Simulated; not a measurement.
# BiBrO (P4/nmm): the host for defect calculations, part 2 of 3

Aim: the runs on the perfect crystal BiBrO (P4/nmm) that a defect calculation needs first.

Plane-wave PAW DFT, PBEsol; single point of the host's primitive cell on a dense mesh (the session's first sound run).

So far: The structure; Primitive cell on a dense mesh; Self-consistent run.

**4. Defect free supercell relaxed from its symmetric sites**

This cell, the one that will hold the defects, is built from the relaxed host. Its coarser k-points can move the atoms a little, so it is relaxed from the symmetric sites, as the reference for the test of stability.

This step: plane-wave PAW DFT, PBEsol; relaxation of the defect-free supercell from its symmetric sites.

pristine.symmetric/input.yaml

```yaml
crystal:
  lattice:
    - [11.7152256344, 0.0, 0.0]
    - [0.0, 11.7152256344, 0.0]
    - [0.0, 0.0, 16.6779954654]
  atoms:
    - { symbol: Bi, position: [0.0, 0.1666666667, 0.4248012895] }
    - { symbol: Bi, position: [0.1666666667, 0.0, 0.0751987105] }
    - { symbol: Br, position: [0.1666666667, 0.0, 0.332060629] }
    - { symbol: Br, position: [0.0, 0.1666666667, 0.167939371] }
    - { symbol: O, position: [0.0, 0.0, 0.0] }
    - { symbol: O, position: [0.1666666667, 0.1666666667, 0.0] }
    - { symbol: Bi, position: [0.0, 0.1666666667, 0.9248012895] }
    - { symbol: Bi, position: [0.1666666667, 0.0, 0.5751987105] }
    - { symbol: Br, position: [0.1666666667, 0.0, 0.832060629] }
    - { symbol: Br, position: [0.0, 0.1666666667, 0.667939371] }
    - { symbol: O, position: [0.0, 0.0, 0.5] }
    - { symbol: O, position: [0.1666666667, 0.1666666667, 0.5] }
    - { symbol: Bi, position: [0.0, 0.5, 0.4248012895] }
    - { symbol: Bi, position: [0.1666666667, 0.3333333333, 0.0751987105] }
    - { symbol: Br, position: [0.1666666667, 0.3333333333, 0.332060629] }
    - { symbol: Br, position: [0.0, 0.5, 0.167939371] }
    - { symbol: O, position: [0.0, 0.3333333333, 0.0] }
    - { symbol: O, position: [0.1666666667, 0.5, 0.0] }
    - { symbol: Bi, position: [0.0, 0.5, 0.9248012895] }
    - { symbol: Bi, position: [0.1666666667, 0.3333333333, 0.5751987105] }
    - { symbol: Br, position: [0.1666666667, 0.3333333333, 0.832060629] }
    - { symbol: Br, position: [0.0, 0.5, 0.667939371] }
    - { symbol: O, position: [0.0, 0.3333333333, 0.5] }
    - { symbol: O, position: [0.1666666667, 0.5, 0.5] }
    - { symbol: Bi, position: [0.0, 0.8333333333, 0.4248012895] }
    - { symbol: Bi, position: [0.1666666667, 0.6666666667, 0.0751987105] }
    - { symbol: Br, position: [0.1666666667, 0.6666666667, 0.332060629] }
    - { symbol: Br, position: [0.0, 0.8333333333, 0.167939371] }
    - { symbol: O, position: [0.0, 0.6666666667, 0.0] }
    - { symbol: O, position: [0.1666666667, 0.8333333333, 0.0] }
[... 72 atom lines left out ...]
    - { symbol: Bi, position: [0.6666666667, 0.8333333333, 0.9248012895] }
    - { symbol: Bi, position: [0.8333333333, 0.6666666667, 0.5751987105] }
    - { symbol: Br, position: [0.8333333333, 0.6666666667, 0.832060629] }
    - { symbol: Br, position: [0.6666666667, 0.8333333333, 0.667939371] }
    - { symbol: O, position: [0.6666666667, 0.6666666667, 0.5] }
    - { symbol: O, position: [0.8333333333, 0.8333333333, 0.5] }
basis:
  ecutwfc: 420
  xc_grid: 2
hamiltonian:
  xc: pbesol
kpoints:
  mp_grid: { grid: [1, 1, 1] }
scf:
  occupations: { method: fermi_dirac, width: 0.01 }
  max_iter: 80
output:
  forces: true
relax:
  f_tol: 0.01
  max_steps: 60
  escape_saddle: false
checkpoint:
  write: "../pristine.symmetric.run"
  compress: false
  write_wavefunctions: false
  write_every: 100000
```

Launch:

```
> dft run input.yaml --threads 4 --pin off --max-ram 15073MiB --backend cpu --events-out ev --progress --plain --runs-dir out
```

Numbers of over 12 decimals in the logs are rounded to 6 here.

The program printed:

```text
[... repeated set-up lines and file paths are left out, and long positions are rounded to six places ...]
[...]
Crystal: 108 atoms, lattice volume = 2288.997 Å³
Basis set: ecut = 420 eV, 44687 PW (Γ), exchange–correlation on 160×160×240 points (8 copies of the dense FFT grid, shifted against one another)
Bands: 612, of which v1, the nominal top of the filled ones, is band 504 counted from 1 (503 counted from 0)
Symmetry: 288 space group operations
[...]
k-points: 1
[...]
SCF iter   1: F=—  HF=-559450.013440 eV  |F-HF|=—  |Δ(HF+E_count)|=         —  Δρ=9.84e-3  dr2=1.96e0  ethr=1.77e-3  ⟨swp⟩=7.0  Hψ=2816  notcnv=0
[...]
SCF iter   7: F=-559449.564091 eV  HF=-559449.564091 eV  |F-HF|=4.66e-10  |Δ(HF+E_count)|=   3.63e-6  Δρ=3.74e-6  dr2=4.24e-7  ethr=2.48e-10  ⟨swp⟩=5.0  Hψ=1924  notcnv=0
SCF 1 converged in 7 iterations: F = -559449.564091 eV  dr2 = 4.24e-7
[...]
relax step   1: F+E_penalty+E_count = -559449.56409064 eV  Δ(F+E_penalty+E_count) = +0.000e0 eV  max|allowed force component| = 4.128e-2 eV/Å  Δτ_max = 0.0000 Å  (7 SCF iters, dr2 threshold 2.50e-6 eV, accepted)
[... the SCF cycles and remarks between the steps are left out from here to the last step ...]
relax step   2: F+E_penalty+E_count = -559449.56841487 eV  Δ(F+E_penalty+E_count) = -4.324e-3 eV  max|allowed force component| = 4.758e-2 eV/Å  Δτ_max = 0.0124 Å  (7 SCF iters, dr2 threshold 1.07e-7 eV, accepted)
relax step   3: F+E_penalty+E_count = -559449.57111264 eV  Δ(F+E_penalty+E_count) = -2.698e-3 eV  max|allowed force component| = 8.545e-4 eV/Å  Δτ_max = 0.0030 Å  (6 SCF iters, dr2 threshold 1.41e-7 eV, accepted)
iter 1 solved again at ethr=1.68e-12 eV; its pass at ethr=3.10e-3 eV (dr2=1.69e-8 eV) is discarded
[...]
SCF iter   3: F=-559449.571113 eV  HF=-559449.571113 eV  |F-HF|=9.31e-10  |Δ(HF+E_count)|=   3.49e-9  Δρ=3.03e-7  dr2=2.08e-9  ethr=1.00e-12  ⟨swp⟩=1.0  Hψ=1344  notcnv=0
SCF 4 converged in 3 iterations: F = -559449.571113 eV  dr2 = 2.08e-9
relax step   4: F+E_penalty+E_count = -559449.57111265 eV  Δ(F+E_penalty+E_count) = -8.033e-9 eV  max|allowed force component| = 8.690e-4 eV/Å  Δτ_max = 0.0000 Å  (3 SCF iters, accepted)
SCF converged after 3 iterations
Free energy (F): -559449.571113 eV
[...]
Internal energy: -559449.571113 eV  (E = F + TS)
E sigma→0 (E₀):  -559449.571113 eV
Fermi energy:    8.131888 eV
[...]
--- Forces (eV/Å), atoms counted from 1 ---
  atom   1  Bi     0.00000000    -0.00000000     0.00086898
  atom   2  Bi    -0.00000000    -0.00000000    -0.00086898
  atom   3  Br    -0.00000000    -0.00000000     0.00030972
  atom   4  Br    -0.00000000    -0.00000000    -0.00030972
  atom   5  O     -0.00000000    -0.00000000    -0.00000000
  atom   6  O     -0.00000000     0.00000000     0.00000000
  atom   7  Bi     0.00000000     0.00000000     0.00086898
  atom   8  Bi    -0.00000000     0.00000000    -0.00086898
  atom   9  Br    -0.00000000    -0.00000000     0.00030972
  atom  10  Br    -0.00000000     0.00000000    -0.00030972
  atom  11  O     -0.00000000     0.00000000    -0.00000000
  atom  12  O     -0.00000000    -0.00000000    -0.00000000
  atom  13  Bi    -0.00000000     0.00000000     0.00086898
  atom  14  Bi    -0.00000000    -0.00000000    -0.00086898
  atom  15  Br    -0.00000000    -0.00000000     0.00030972
  atom  16  Br    -0.00000000    -0.00000000    -0.00030972
  atom  17  O     -0.00000000    -0.00000000     0.00000000
  atom  18  O     -0.00000000    -0.00000000    -0.00000000
  atom  19  Bi     0.00000000     0.00000000     0.00086898
  atom  20  Bi     0.00000000    -0.00000000    -0.00086898
  atom  21  Br    -0.00000000    -0.00000000     0.00030972
  atom  22  Br    -0.00000000     0.00000000    -0.00030972
  atom  23  O     -0.00000000    -0.00000000     0.00000000
  atom  24  O      0.00000000     0.00000000    -0.00000000
  atom  25  Bi    -0.00000000     0.00000000     0.00086898
  atom  26  Bi    -0.00000000    -0.00000000    -0.00086898
  atom  27  Br    -0.00000000    -0.00000000     0.00030972
  atom  28  Br    -0.00000000     0.00000000    -0.00030972
  atom  29  O      0.00000000    -0.00000000     0.00000000
  atom  30  O     -0.00000000     0.00000000     0.00000000
  atom  31  Bi     0.00000000     0.00000000     0.00086898
  atom  32  Bi     0.00000000    -0.00000000    -0.00086898
  atom  33  Br    -0.00000000     0.00000000     0.00030972
  atom  34  Br    -0.00000000    -0.00000000    -0.00030972
  atom  35  O      0.00000000    -0.00000000     0.00000000
  atom  36  O     -0.00000000    -0.00000000    -0.00000000
  atom  37  Bi     0.00000000    -0.00000000     0.00086898
  atom  38  Bi    -0.00000000     0.00000000    -0.00086898
  atom  39  Br    -0.00000000    -0.00000000     0.00030972
  atom  40  Br    -0.00000000     0.00000000    -0.00030972
[...]
atom  97  Bi    -0.00000000     0.00000000     0.00086898
  atom  98  Bi    -0.00000000     0.00000000    -0.00086898
  atom  99  Br     0.00000000    -0.00000000     0.00030972
  atom 100  Br    -0.00000000     0.00000000    -0.00030972
  atom 101  O      0.00000000    -0.00000000    -0.00000000
  atom 102  O     -0.00000000    -0.00000000    -0.00000000
  atom 103  Bi    -0.00000000     0.00000000     0.00086898
  atom 104  Bi    -0.00000000     0.00000000    -0.00086898
  atom 105  Br     0.00000000     0.00000000     0.00030972
  atom 106  Br    -0.00000000     0.00000000    -0.00030972
  atom 107  O     -0.00000000     0.00000000    -0.00000000
  atom 108  O      0.00000000     0.00000000     0.00000000
  max |Σ_I F_I| component: 1.63e-19 eV/Å
--- Relaxed structure (4 steps of the walk, 4 accepted, 0 SCFs on fresh bases) ---
  F+E_penalty+E_count = -559449.57111265 eV   max|allowed force component| = 8.690e-4 eV/Å
  atoms:
    - { symbol: Bi, position: [0, 0.166667, 0.424738] }
    - { symbol: Bi, position: [0.166667, 0, 0.075262] }
    - { symbol: Br, position: [0.166667, 0, 0.332626] }
    - { symbol: Br, position: [0, 0.166667, 0.167374] }
    - { symbol: O, position: [0, 0, 0] }
    - { symbol: O, position: [0.166667, 0.166667, 0] }
    - { symbol: Bi, position: [0, 0.166667, 0.924738] }
    - { symbol: Bi, position: [0.166667, 0, 0.575262] }
    - { symbol: Br, position: [0.166667, 0, 0.832626] }
    - { symbol: Br, position: [0, 0.166667, 0.667374] }
    - { symbol: O, position: [0, 0, 0.5] }
    - { symbol: O, position: [0.166667, 0.166667, 0.5] }
    - { symbol: Bi, position: [0, 0.5, 0.424738] }
    - { symbol: Bi, position: [0.166667, 0.333333, 0.075262] }
    - { symbol: Br, position: [0.166667, 0.333333, 0.332626] }
    - { symbol: Br, position: [0, 0.5, 0.167374] }
    - { symbol: O, position: [0, 0.333333, 0] }
    - { symbol: O, position: [0.166667, 0.5, 0] }
    - { symbol: Bi, position: [0, 0.5, 0.924738] }
    - { symbol: Bi, position: [0.166667, 0.333333, 0.575262] }
    - { symbol: Br, position: [0.166667, 0.333333, 0.832626] }
    - { symbol: Br, position: [0, 0.5, 0.667374] }
    - { symbol: O, position: [0, 0.333333, 0.5] }
    - { symbol: O, position: [0.166667, 0.5, 0.5] }
    - { symbol: Bi, position: [0, 0.833333, 0.424738] }
    - { symbol: Bi, position: [0.166667, 0.666667, 0.075262] }
    - { symbol: Br, position: [0.166667, 0.666667, 0.332626] }
    - { symbol: Br, position: [0, 0.833333, 0.167374] }
    - { symbol: O, position: [0, 0.666667, 0] }
    - { symbol: O, position: [0.166667, 0.833333, 0] }
    - { symbol: Bi, position: [0, 0.833333, 0.924738] }
    - { symbol: Bi, position: [0.166667, 0.666667, 0.575262] }
    - { symbol: Br, position: [0.166667, 0.666667, 0.832626] }
    - { symbol: Br, position: [0, 0.833333, 0.667374] }
    - { symbol: O, position: [0, 0.666667, 0.5] }
    - { symbol: O, position: [0.166667, 0.833333, 0.5] }
    - { symbol: Bi, position: [0.333333, 0.166667, 0.424738] }
    - { symbol: Bi, position: [0.5, 0, 0.075262] }
    - { symbol: Br, position: [0.5, 0, 0.332626] }
    - { symbol: Br, position: [0.333333, 0.166667, 0.167374] }
    - { symbol: O, position: [0.333333, 0, 0] }
    - { symbol: O, position: [0.5, 0.166667, 0] }
    - { symbol: Bi, position: [0.333333, 0.166667, 0.924738] }
    - { symbol: Bi, position: [0.5, 0, 0.575262] }
    - { symbol: Br, position: [0.5, 0, 0.832626] }
    - { symbol: Br, position: [0.333333, 0.166667, 0.667374] }
    - { symbol: O, position: [0.333333, 0, 0.5] }
    - { symbol: O, position: [0.5, 0.166667, 0.5] }
    - { symbol: Bi, position: [0.333333, 0.5, 0.424738] }
    - { symbol: Bi, position: [0.5, 0.333333, 0.075262] }
    - { symbol: Br, position: [0.5, 0.333333, 0.332626] }
    - { symbol: Br, position: [0.333333, 0.5, 0.167374] }
    - { symbol: O, position: [0.333333, 0.333333, 0] }
    - { symbol: O, position: [0.5, 0.5, 0] }
    - { symbol: Bi, position: [0.333333, 0.5, 0.924738] }
    - { symbol: Bi, position: [0.5, 0.333333, 0.575262] }
    - { symbol: Br, position: [0.5, 0.333333, 0.832626] }
    - { symbol: Br, position: [0.333333, 0.5, 0.667374] }
    - { symbol: O, position: [0.333333, 0.333333, 0.5] }
    - { symbol: O, position: [0.5, 0.5, 0.5] }
    - { symbol: Bi, position: [0.333333, 0.833333, 0.424738] }
    - { symbol: Bi, position: [0.5, 0.666667, 0.075262] }
    - { symbol: Br, position: [0.5, 0.666667, 0.332626] }
    - { symbol: Br, position: [0.333333, 0.833333, 0.167374] }
    - { symbol: O, position: [0.333333, 0.666667, 0] }
    - { symbol: O, position: [0.5, 0.833333, 0] }
    - { symbol: Bi, position: [0.333333, 0.833333, 0.924738] }
    - { symbol: Bi, position: [0.5, 0.666667, 0.575262] }
    - { symbol: Br, position: [0.5, 0.666667, 0.832626] }
    - { symbol: Br, position: [0.333333, 0.833333, 0.667374] }
    - { symbol: O, position: [0.333333, 0.666667, 0.5] }
    - { symbol: O, position: [0.5, 0.833333, 0.5] }
    - { symbol: Bi, position: [0.666667, 0.166667, 0.424738] }
    - { symbol: Bi, position: [0.833333, 0, 0.075262] }
    - { symbol: Br, position: [0.833333, 0, 0.332626] }
    - { symbol: Br, position: [0.666667, 0.166667, 0.167374] }
    - { symbol: O, position: [0.666667, 0, 0] }
    - { symbol: O, position: [0.833333, 0.166667, 0] }
    - { symbol: Bi, position: [0.666667, 0.166667, 0.924738] }
    - { symbol: Bi, position: [0.833333, 0, 0.575262] }
    - { symbol: Br, position: [0.833333, 0, 0.832626] }
    - { symbol: Br, position: [0.666667, 0.166667, 0.667374] }
    - { symbol: O, position: [0.666667, 0, 0.5] }
    - { symbol: O, position: [0.833333, 0.166667, 0.5] }
    - { symbol: Bi, position: [0.666667, 0.5, 0.424738] }
    - { symbol: Bi, position: [0.833333, 0.333333, 0.075262] }
    - { symbol: Br, position: [0.833333, 0.333333, 0.332626] }
    - { symbol: Br, position: [0.666667, 0.5, 0.167374] }
    - { symbol: O, position: [0.666667, 0.333333, 0] }
    - { symbol: O, position: [0.833333, 0.5, 0] }
    - { symbol: Bi, position: [0.666667, 0.5, 0.924738] }
    - { symbol: Bi, position: [0.833333, 0.333333, 0.575262] }
    - { symbol: Br, position: [0.833333, 0.333333, 0.832626] }
    - { symbol: Br, position: [0.666667, 0.5, 0.667374] }
    - { symbol: O, position: [0.666667, 0.333333, 0.5] }
    - { symbol: O, position: [0.833333, 0.5, 0.5] }
    - { symbol: Bi, position: [0.666667, 0.833333, 0.424738] }
    - { symbol: Bi, position: [0.833333, 0.666667, 0.075262] }
    - { symbol: Br, position: [0.833333, 0.666667, 0.332626] }
    - { symbol: Br, position: [0.666667, 0.833333, 0.167374] }
    - { symbol: O, position: [0.666667, 0.666667, 0] }
    - { symbol: O, position: [0.833333, 0.833333, 0] }
    - { symbol: Bi, position: [0.666667, 0.833333, 0.924738] }
    - { symbol: Bi, position: [0.833333, 0.666667, 0.575262] }
    - { symbol: Br, position: [0.833333, 0.666667, 0.832626] }
    - { symbol: Br, position: [0.666667, 0.833333, 0.667374] }
    - { symbol: O, position: [0.666667, 0.666667, 0.5] }
    - { symbol: O, position: [0.833333, 0.833333, 0.5] }
```

Wall time 1.9 min (4 threads of Arm Neoverse V1, shared host); peak memory 3.4 GiB.

Relaxation path:

| step | energy less that of the first step (eV) | largest force component (eV/Å) |
| --- | --- | --- |
| 1 | 0.0000 | 0.0413 |
| 2 | -0.0043 | 0.0476 |
| 3 | -0.0070 | 0.0009 |
| 4 | -0.0070 | 0.0009 |

Forces are held to the 288 operations that the run works with; a distortion that breaks them can't arise in this run.

[end of part 2 of 3]

[Logs are printed without paths, hosts, clocks, repeated set-up lines and the standing remarks that a program may print on its own settings, such as how far it seeks lower states.]

[Hosts, paths, dates, database ids (printed as entryN), source tags and the programs' standing remarks are cut or masked in the printed files.]

[Runs of the host that timed out are not shown.]

[For some hosts the program warned that the k-mesh of the response run may be too coarse for force constants and the static dielectric constant; such warnings are not always shown.]

[The program warned that the k-mesh of a response run behind this text may be too coarse: force constants, and the static dielectric constant and all else formed from them, are not shown converged.]
